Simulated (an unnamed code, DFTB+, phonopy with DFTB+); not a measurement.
# SnBr2 (P-3m1): cheap methods against DFT phonons

Aim: how near do cheap force models come to DFT for the phonons of SnBr2 (P-3m1)?

Method: DFT PBEsol, scalar-relativistic, plane waves, PAW (first level), in the unnamed code.

## 1. Starting point

The structure is trigonal, space group P-3m1 (No. 164). Conventional cell: a = 4.330 Å, b = 4.330 Å, c = 6.560 Å, α = 90.00°, β = 90.00°, γ = 120.00°. Nearest to Sn lie 6 Br at 3.01 Å. Nearest to Br lie 3 Sn at 3.01 Å. Farther neighbours and most contacts between anions are not listed.

## 2. A first look

A cheap run with smearing and empty bands tells whether the crystal has a gap, which sets the smearing width and the k meshes later on.

File input.yaml:

```yaml
crystal:
  lattice:
    - [4.32980984, 0.0, 0.0]
    - [-2.16490492, 3.74972531, 0.0]
    - [0.0, 0.0, 6.55990546]
  atoms:
    - { symbol: Sn, position: [0.0, 0.0, 0.5] }
    - { symbol: Br, position: [0.66666667, 0.33333333, 0.24499617] }
    - { symbol: Br, position: [0.33333333, 0.66666667, 0.75500383] }
kpoints:
  mp_grid: { grid: [6, 6, 4] }
hamiltonian:
  xc: pbesol
scf:
  occupations: { method: gaussian, width: 0.1 }
output:
  forces: true
  stress: true
  eigenvalues: true
```

Launch:

```console
dft run input.yaml --threads 2 --pin off --max-ram 5120MiB --backend cpu --events-out ev --progress --plain --runs-dir out
```

Numbers of over 12 decimals in the logs are rounded to 6 here.

The program printed:

```text
Engine: dft, x86_64-unknown-linux-gnu
Pseudopotentials: kind: paw
Pseudopotential: Sn, paw, valence charge 14, recommended cutoff 420 eV (normal), Sn.paw
Pseudopotential: Br, paw, valence charge 7, recommended cutoff 420 eV (normal), Br.paw
Functional definition: PBEsol
  exchange = pbesol_x
  correlation = pbesol_c
Crystal: 3 atoms, lattice volume = 106.504 Å³
Basis set: ecut = 420 eV, 2055 PW (Γ), exchange–correlation on 60×60×90 points (8 copies of the dense FFT grid, shifted against one another)
Bands: 18, of which v1, the nominal top of the filled ones, is band 14 counted from 1 (13 counted from 0)
Symmetry: 12 space group operations
Space group: P-3m1 (ITA 164), of the structure as read, at distance tolerance 4.7e-5 Å
k-points: 24 of 144
Non-local potential: Sn, projectors of the file, l = 0: 2, l = 1: 2, l = 2: 2, l = 3: 2
Non-local potential: Br, projectors of the file, l = 0: 2, l = 1: 2, l = 2: 2
[...]
E_ewald      = -1589.880193
  E_core_change = 0.469380  (= ΣΔE_core)
  E_smearing   = -0.000000  (= −TS)
  E_closure    = 0.000000  (closes the sum)
  Σ components = -11424.911816   (vs F -11424.911816, Δ=0.00e0)
--- Forces (eV/Å), atoms counted from 1 ---
  atom   1  Sn     0.00000000    -0.00000000     0.00000000
  atom   2  Br     0.00000000     0.00000000     0.14092248
  atom   3  Br    -0.00000000    -0.00000000    -0.14092248
  max |Σ_I F_I| component: 2.78e-17 eV/Å
--- Stress (GPa, compression-positive) ---
       -0.889383       0.000000       0.000000
       -0.000000      -0.889383       0.000000
        0.000000       0.000000      -0.749639
  P = ⅓ Tr σ = -0.8428 GPa (-8.428 kbar)
--- Band table (eV; the first three rows and the last of 24) ---
  k-point 0: bands = [... 10 lower, 1.4007, 1.4007, 1.7672, 1.9807, 5.2072, 6.6441, 6.6441, 9.8526]
  k-point 1: bands = [... 10 lower, 1.3070, 1.4701, 1.4701, 2.5854, 5.0839, 6.5814, 6.5814, 10.1585]
  k-point 2: bands = [... 10 lower, 1.2792, 1.5082, 1.5082, 2.9153, 4.9440, 6.5209, 6.5209, 10.5320]
  k-point 23: bands = [... 10 lower, 0.0199, 1.6126, 1.6126, 3.1172, 6.5884, 6.5884, 7.3973, 10.9091]
[key lines of the parts left out:]
SCF converged after 6 iterations
Free energy (F): -11424.911816 eV
Fermi energy:    4.032501 eV
```

Run time: 1.1 s. Hardware: 2 threads of Intel Xeon Platinum 8488C (Sapphire Rapids), shared host; peak memory 0.43 GiB.

Worked out from the results:

| Quantity | Value |
| --- | --- |
| pressure | -0.8428 GPa |
| gap on the k-mesh | 1.827 eV |
| volume per atom | 35.50 Å³ |

A gap of 1.8 eV opens on this mesh, so the crystal is taken as an insulator; the start stands at -0.84 GPa.

## 3. Relaxation

Harmonic phonons need atoms free of forces, and the cell at zero pressure is wanted, so the reference level first brings cell and atoms to rest.

Edit input.yaml of step 2 so:

```diff
@@ -14,3 +14,3 @@
 scf:
-  occupations: { method: gaussian, width: 0.1 }
+  occupations: { method: gaussian, width: 0.02 }
 output:
@@ -19 +19,6 @@
   eigenvalues: true
+relax:
+  adjacent_minimum: "off"
+  f_tol: 0.005
+  max_steps: 80
+  cell: { stress_tol: 0.05 }
```

The program printed:

```text
[...]
Crystal: 3 atoms, lattice volume = 106.504 Å³
Basis set: ecut = 420 eV, 2055 PW (Γ), exchange–correlation on 60×60×90 points (8 copies of the dense FFT grid, shifted against one another)
Bands: 18, of which v1, the nominal top of the filled ones, is band 14 counted from 1 (13 counted from 0)
Symmetry: 12 space group operations
[...]
k-points: 24 of 144
[...]
SCF iter   1: F=—  HF=-11424.914946 eV  |F-HF|=—  |Δ(HF+E_count)|=         —  Δρ=2.05e-3  dr2=6.59e-3  ethr=1.77e-3  ⟨swp⟩=7.3  Hψ=2539  notcnv=0
[...]
SCF iter   6: F=-11424.911816 eV  HF=-11424.911816 eV  |F-HF|=1.72e-8  |Δ(HF+E_count)|=   4.22e-9  Δρ=7.69e-6  dr2=6.80e-8  ethr=3.57e-10  ⟨swp⟩=4.3  Hψ=2046  notcnv=0
SCF 1 converged in 6 iterations: F = -11424.911816 eV  dr2 = 6.80e-8
[...]
relax step   1: F+E_penalty+E_count = -11424.91181618 eV  Δ(F+E_penalty+E_count) = +0.000e0 eV  max|allowed force component| = 1.409e-1 eV/Å  Δτ_max = 0.0000 Å  P = -0.843 GPa  Ω = 106.504 Å³  (6 SCF iters, dr2 threshold 1.00e-7 eV, accepted)
[...]
relax step   2: F+E_penalty+E_count = -11424.91892766 eV  Δ(F+E_penalty+E_count) = -7.111e-3 eV  max|allowed force component| = 4.499e-2 eV/Å  Δτ_max = 0.0306 Å  P = +0.071 GPa  Ω = 105.028 Å³  energy of the carried Pulay correction = +1.738e-4 eV  (5 SCF iters, dr2 threshold 3.00e-7 eV, accepted)
[...]
relax step   4: F+E_penalty+E_count = -11424.92005819 eV  Δ(F+E_penalty+E_count) = -1.971e-4 eV  max|allowed force component| = 1.444e-3 eV/Å  Δτ_max = 0.0089 Å  P = -0.011 GPa  Ω = 103.885 Å³  energy of the carried Pulay correction = +3.101e-4 eV  (6 SCF iters, dr2 threshold 7.37e-9 eV, accepted)
[...]
relax step   5: F+E_penalty+E_count = -11424.91973288 eV  Δ(F+E_penalty+E_count) = +3.253e-4 eV  max|allowed force component| = 1.397e-3 eV/Å  Δτ_max = 0.0000 Å  P = -0.010 GPa  Ω = 103.885 Å³  stress off target by 1.54e-2 GPa  SCF on the basis re-selected at this cell (its energy is not comparable with the rows above)  (4 SCF iters)
basis re-selected at this cell: Δ(F+E_penalty+E_count) = +3.253e-4 eV, ΔP = +0.000 GPa vs the last step (what re-selecting the basis moved, of the pressure what is left beyond the Pulay correction that the steps carried, after the strain that the cell walked since its last selection, with what the two solves' SCF thresholds leave and, on support functions, any second-order correction that the steps lacked; it is no m [...]
SCF converged after 4 iterations
Free energy (F): -11424.919733 eV
[...]
Internal energy: -11424.919733 eV  (E = F + TS)
E sigma→0 (E₀):  -11424.919733 eV
Fermi energy:    4.325718 eV
[...]
--- Forces (eV/Å), atoms counted from 1 ---
  atom   1  Sn     0.00000000     0.00000000     0.00000000
  atom   2  Br     0.00000000    -0.00000000     0.00139678
  atom   3  Br    -0.00000000     0.00000000    -0.00139678
  max |Σ_I F_I| component: 7.89e-31 eV/Å
--- Stress (GPa, compression-positive) ---
       -0.007358       0.000000      -0.000000
        0.000000      -0.007358      -0.000000
       -0.000000       0.000000      -0.015412
  P = ⅓ Tr σ = -0.0100 GPa (-0.100 kbar)
--- Band table (eV; the first three rows and the last of 24) ---
  k-point 0: bands = [... 10 lower, 1.6094, 1.6094, 1.9679, 2.2604, 5.4752, 6.9622, 6.9622, 10.1815]
  k-point 1: bands = [... 10 lower, 1.5111, 1.6784, 1.6784, 2.8752, 5.3564, 6.8973, 6.8973, 10.4610]
  k-point 2: bands = [... 10 lower, 1.4829, 1.7171, 1.7171, 3.2231, 5.2186, 6.8348, 6.8348, 10.7781]
  k-point 23: bands = [... 10 lower, 0.1591, 1.8065, 1.8065, 3.4327, 6.8941, 6.8941, 7.7624, 11.1271]
--- Relaxed structure (4 steps of the walk, 4 accepted, 1 SCFs on fresh bases) ---
  F+E_penalty+E_count = -11424.91973288 eV   max|allowed force component| = 1.397e-3 eV/Å   (the final SCF, on the basis selected at the relaxed cell)
  cell:  # Å, volume = 103.8849 Å³
    - [4.285076, 0, -4.631279569485002e-18]
    - [-2.142538, 3.710985, 2.3156397847425025e-18]
    - [-7.01664906255781e-18, 0, 6.532879]
  atoms:
    - { symbol: Sn, position: [0, 0, 0.5] }
    - { symbol: Br, position: [0.666667, 0.333333, 0.245638] }
    - { symbol: Br, position: [0.333333, 0.666667, 0.754362] }
```

Run time: 5.2 s. Hardware: 2 threads; peak memory 0.45 GiB.

Relaxation path:

```tsv
step	energy less that of the first step (eV)	largest force component (eV/Å)	pressure (GPa)	volume (Å³)
1	0.0000	0.1409	-0.84	106.50
2	-0.0071	0.0450	0.07	105.03
3	-0.0080	0.0059	-0.04	104.44
4	-0.0082	0.0014	-0.01	103.88
5*	-0.0079	0.0014	-0.01	103.88
```

Relaxation steps marked * repeat the geometry before them on a plane-wave basis chosen anew for their cell, so energy and pressure can jump there.

The run keeps the 12 symmetry operations that it works with, so distortions that break them were not tested.

```tsv
conventional cell, symmetrised	before	after	change
a (Å)	4.330	4.285	-1.0 %
b (Å)	4.330	4.285	-1.0 %
c (Å)	6.560	6.533	-0.4 %
volume (Å³/atom)	35.50	34.63	-2.5 %
```

Final coordinates:

```cif
data_structure
_symmetry_space_group_name_H-M 'P 1'
_symmetry_Int_Tables_number 1
_cell_length_a 4.2851
_cell_length_b 4.2851
_cell_length_c 6.5329
_cell_angle_alpha 90.000
_cell_angle_beta 90.000
_cell_angle_gamma 120.000
_cell_volume 103.88
loop_
_atom_site_label
_atom_site_type_symbol
_atom_site_fract_x
_atom_site_fract_y
_atom_site_fract_z
_atom_site_occupancy
Sn1 Sn 0.00000 0.00000 0.50000 1
Br2 Br 0.66667 0.33333 0.24564 1
Br3 Br 0.33333 0.66667 0.75436 1
```

Numbers from this step:

```
pressure          : -0.01004 GPa
gap on the k-mesh : 1.786 eV
volume per atom   : 34.63 Å³
```

## 4. Tight relaxation

Linear response wants forces and stress near zero, so the relaxation is tightened. Mesh or smearing change with it, which can move the cell a little.

input.yaml, the sections that differ from step 3:

```yaml
crystal:
  lattice:
    - [4.2850762174, 0.0, 0.0]
    - [-2.1425381087, 3.7109848614, 0.0]
    - [0.0, 0.0, 6.5328788759]
  atoms:
    - { symbol: Sn, position: [0.0, 0.0, 0.5] }
    - { symbol: Br, position: [0.6666666667, 0.3333333333, 0.2456376284] }
    - { symbol: Br, position: [0.3333333333, 0.6666666667, 0.7543623716] }
scf:
  occupations: { method: fixed }
relax:
  adjacent_minimum: "off"
  f_tol: 0.001
  max_steps: 60
  cell: { stress_tol: 0.01 }
# kpoints, hamiltonian, output: as in step 3
```

The program printed:

```text
[...]
Crystal: 3 atoms, lattice volume = 103.885 Å³
Basis set: ecut = 420 eV, 1995 PW (Γ), exchange–correlation on 60×60×90 points (8 copies of the dense FFT grid, shifted against one another)
Bands: 18, of which v1, the nominal top of the filled ones, is band 14 counted from 1 (13 counted from 0)
Symmetry: 12 space group operations
[...]
k-points: 24 of 144
[...]
SCF iter   1: F=—  HF=-11424.922656 eV  |F-HF|=—  |Δ(HF+E_count)|=         —  Δρ=2.21e-3  dr2=7.30e-3  ethr=1.77e-3  ⟨swp⟩=5.0  Hψ=1976  notcnv=0  defer=40
[...]
SCF iter   6: F=-11424.919733 eV  HF=-11424.919733 eV  |F-HF|=4.00e-11  |Δ(HF+E_count)|=   2.61e-7  Δρ=6.67e-6  dr2=4.22e-8  ethr=3.57e-10  ⟨swp⟩=9.5  Hψ=2804  notcnv=0
SCF 1 converged in 6 iterations: F = -11424.919733 eV  dr2 = 4.22e-8
[...]
relax step   1: F+E_penalty+E_count = -11424.91973287 eV  Δ(F+E_penalty+E_count) = +0.000e0 eV  max|allowed force component| = 1.397e-3 eV/Å  Δτ_max = 0.0000 Å  P = -0.010 GPa  Ω = 103.885 Å³  (6 SCF iters, dr2 threshold 1.00e-7 eV, accepted)
[...]
relax step   2: F+E_penalty+E_count = -11424.91973811 eV  Δ(F+E_penalty+E_count) = -5.241e-6 eV  max|allowed force component| = 4.810e-4 eV/Å  Δτ_max = 0.0000 Å  P = -0.001 GPa  Ω = 103.855 Å³  energy of the carried Pulay correction = +3.622e-6 eV  (4 SCF iters, dr2 threshold 5.54e-10 eV, accepted)
[...]
relax step   3: F+E_penalty+E_count = -11424.91973811 eV  Δ(F+E_penalty+E_count) = -1.346e-10 eV  max|allowed force component| = 4.801e-4 eV/Å  Δτ_max = 0.0000 Å  P = -0.001 GPa  Ω = 103.855 Å³  stress off target by 4.94e-3 GPa  SCF on the basis re-selected at this cell (its energy is not comparable with the rows above)  (8 SCF iters)
basis re-selected at this cell: Δ(F+E_penalty+E_count) = -1.346e-10 eV, ΔP = -0.000 GPa vs the last step (what re-selecting the basis moved, of the pressure what is left beyond the Pulay correction that the steps carried, after the strain that the cell walked since its last selection, with what the two solves' SCF thresholds leave and, on support functions, any second-order correction that the steps lacked; it is no  [...]
SCF converged after 8 iterations
Free energy (F): -11424.919738 eV
[...]
Internal energy: -11424.919738 eV  (E = F + TS)
E sigma→0 (E₀):  -11424.919738 eV
Fermi energy:    3.436731 eV
[...]
--- Forces (eV/Å), atoms counted from 1 ---
  atom   1  Sn     0.00000000     0.00000000     0.00000000
  atom   2  Br    -0.00000000    -0.00000000    -0.00048014
  atom   3  Br     0.00000000    -0.00000000     0.00048014
  max |Σ_I F_I| component: 3.70e-17 eV/Å
--- Stress (GPa, compression-positive) ---
        0.001649       0.000000      -0.000000
        0.000000       0.001649       0.000000
       -0.000000       0.000000      -0.004935
  P = ⅓ Tr σ = -0.0005 GPa (-0.005 kbar)
--- Band table (eV; the first three rows and the last of 24) ---
  k-point 0: bands = [... 10 lower, 1.6114, 1.6114, 1.9713, 2.2630, 5.4777, 6.9654, 6.9654, 10.1852]
  k-point 1: bands = [... 10 lower, 1.5130, 1.6805, 1.6805, 2.8783, 5.3590, 6.9004, 6.9004, 10.4646]
  k-point 2: bands = [... 10 lower, 1.4848, 1.7192, 1.7192, 3.2263, 5.2213, 6.8378, 6.8378, 10.7819]
  k-point 23: bands = [... 10 lower, 0.1610, 1.8094, 1.8094, 3.4367, 6.8984, 6.8984, 7.7662, 11.1299]
--- Relaxed structure (2 steps of the walk, 2 accepted, 1 SCFs on fresh bases) ---
[...]
cell:  # Å, volume = 103.8550 Å³
    - [4.284947, 0, -1.224793815369636e-19]
    - [-2.142473, 3.710873, 0]
    - [-1.8672782554702714e-19, 0, 6.531394]
  atoms:
    - { symbol: Sn, position: [0, 0, 0.500000] }
    - { symbol: Br, position: [0.666667, 0.333333, 0.245645] }
    - { symbol: Br, position: [0.333333, 0.666667, 0.754355] }
```

Run time: 3.3 s. Hardware: 2 threads; peak memory 0.45 GiB; 6.2 s of CPU time.

Little changed from the start: no atom moved by 0.005 Å and no cell edge by 0.1 %.

Worked out from the results:

```yaml
pressure: -5.46e-4 GPa
gap_on_the_k_mesh: 1.785 eV
volume_per_atom: 34.62 Å³
```

The pressure is down to 5.5e-4 GPa, small enough for phonons.

(Part 1 of 4 ends here.)

[Host names and launcher messages were left out of these logs when they were recorded.]

[Logs are printed without paths, hosts, clocks, repeated set-up lines and the standing remarks that a program may print on its own settings, such as how far it seeks lower states.]

[Hosts, paths, dates, database ids (printed as entryN), source tags and the programs' standing remarks are cut or masked in the printed files.]
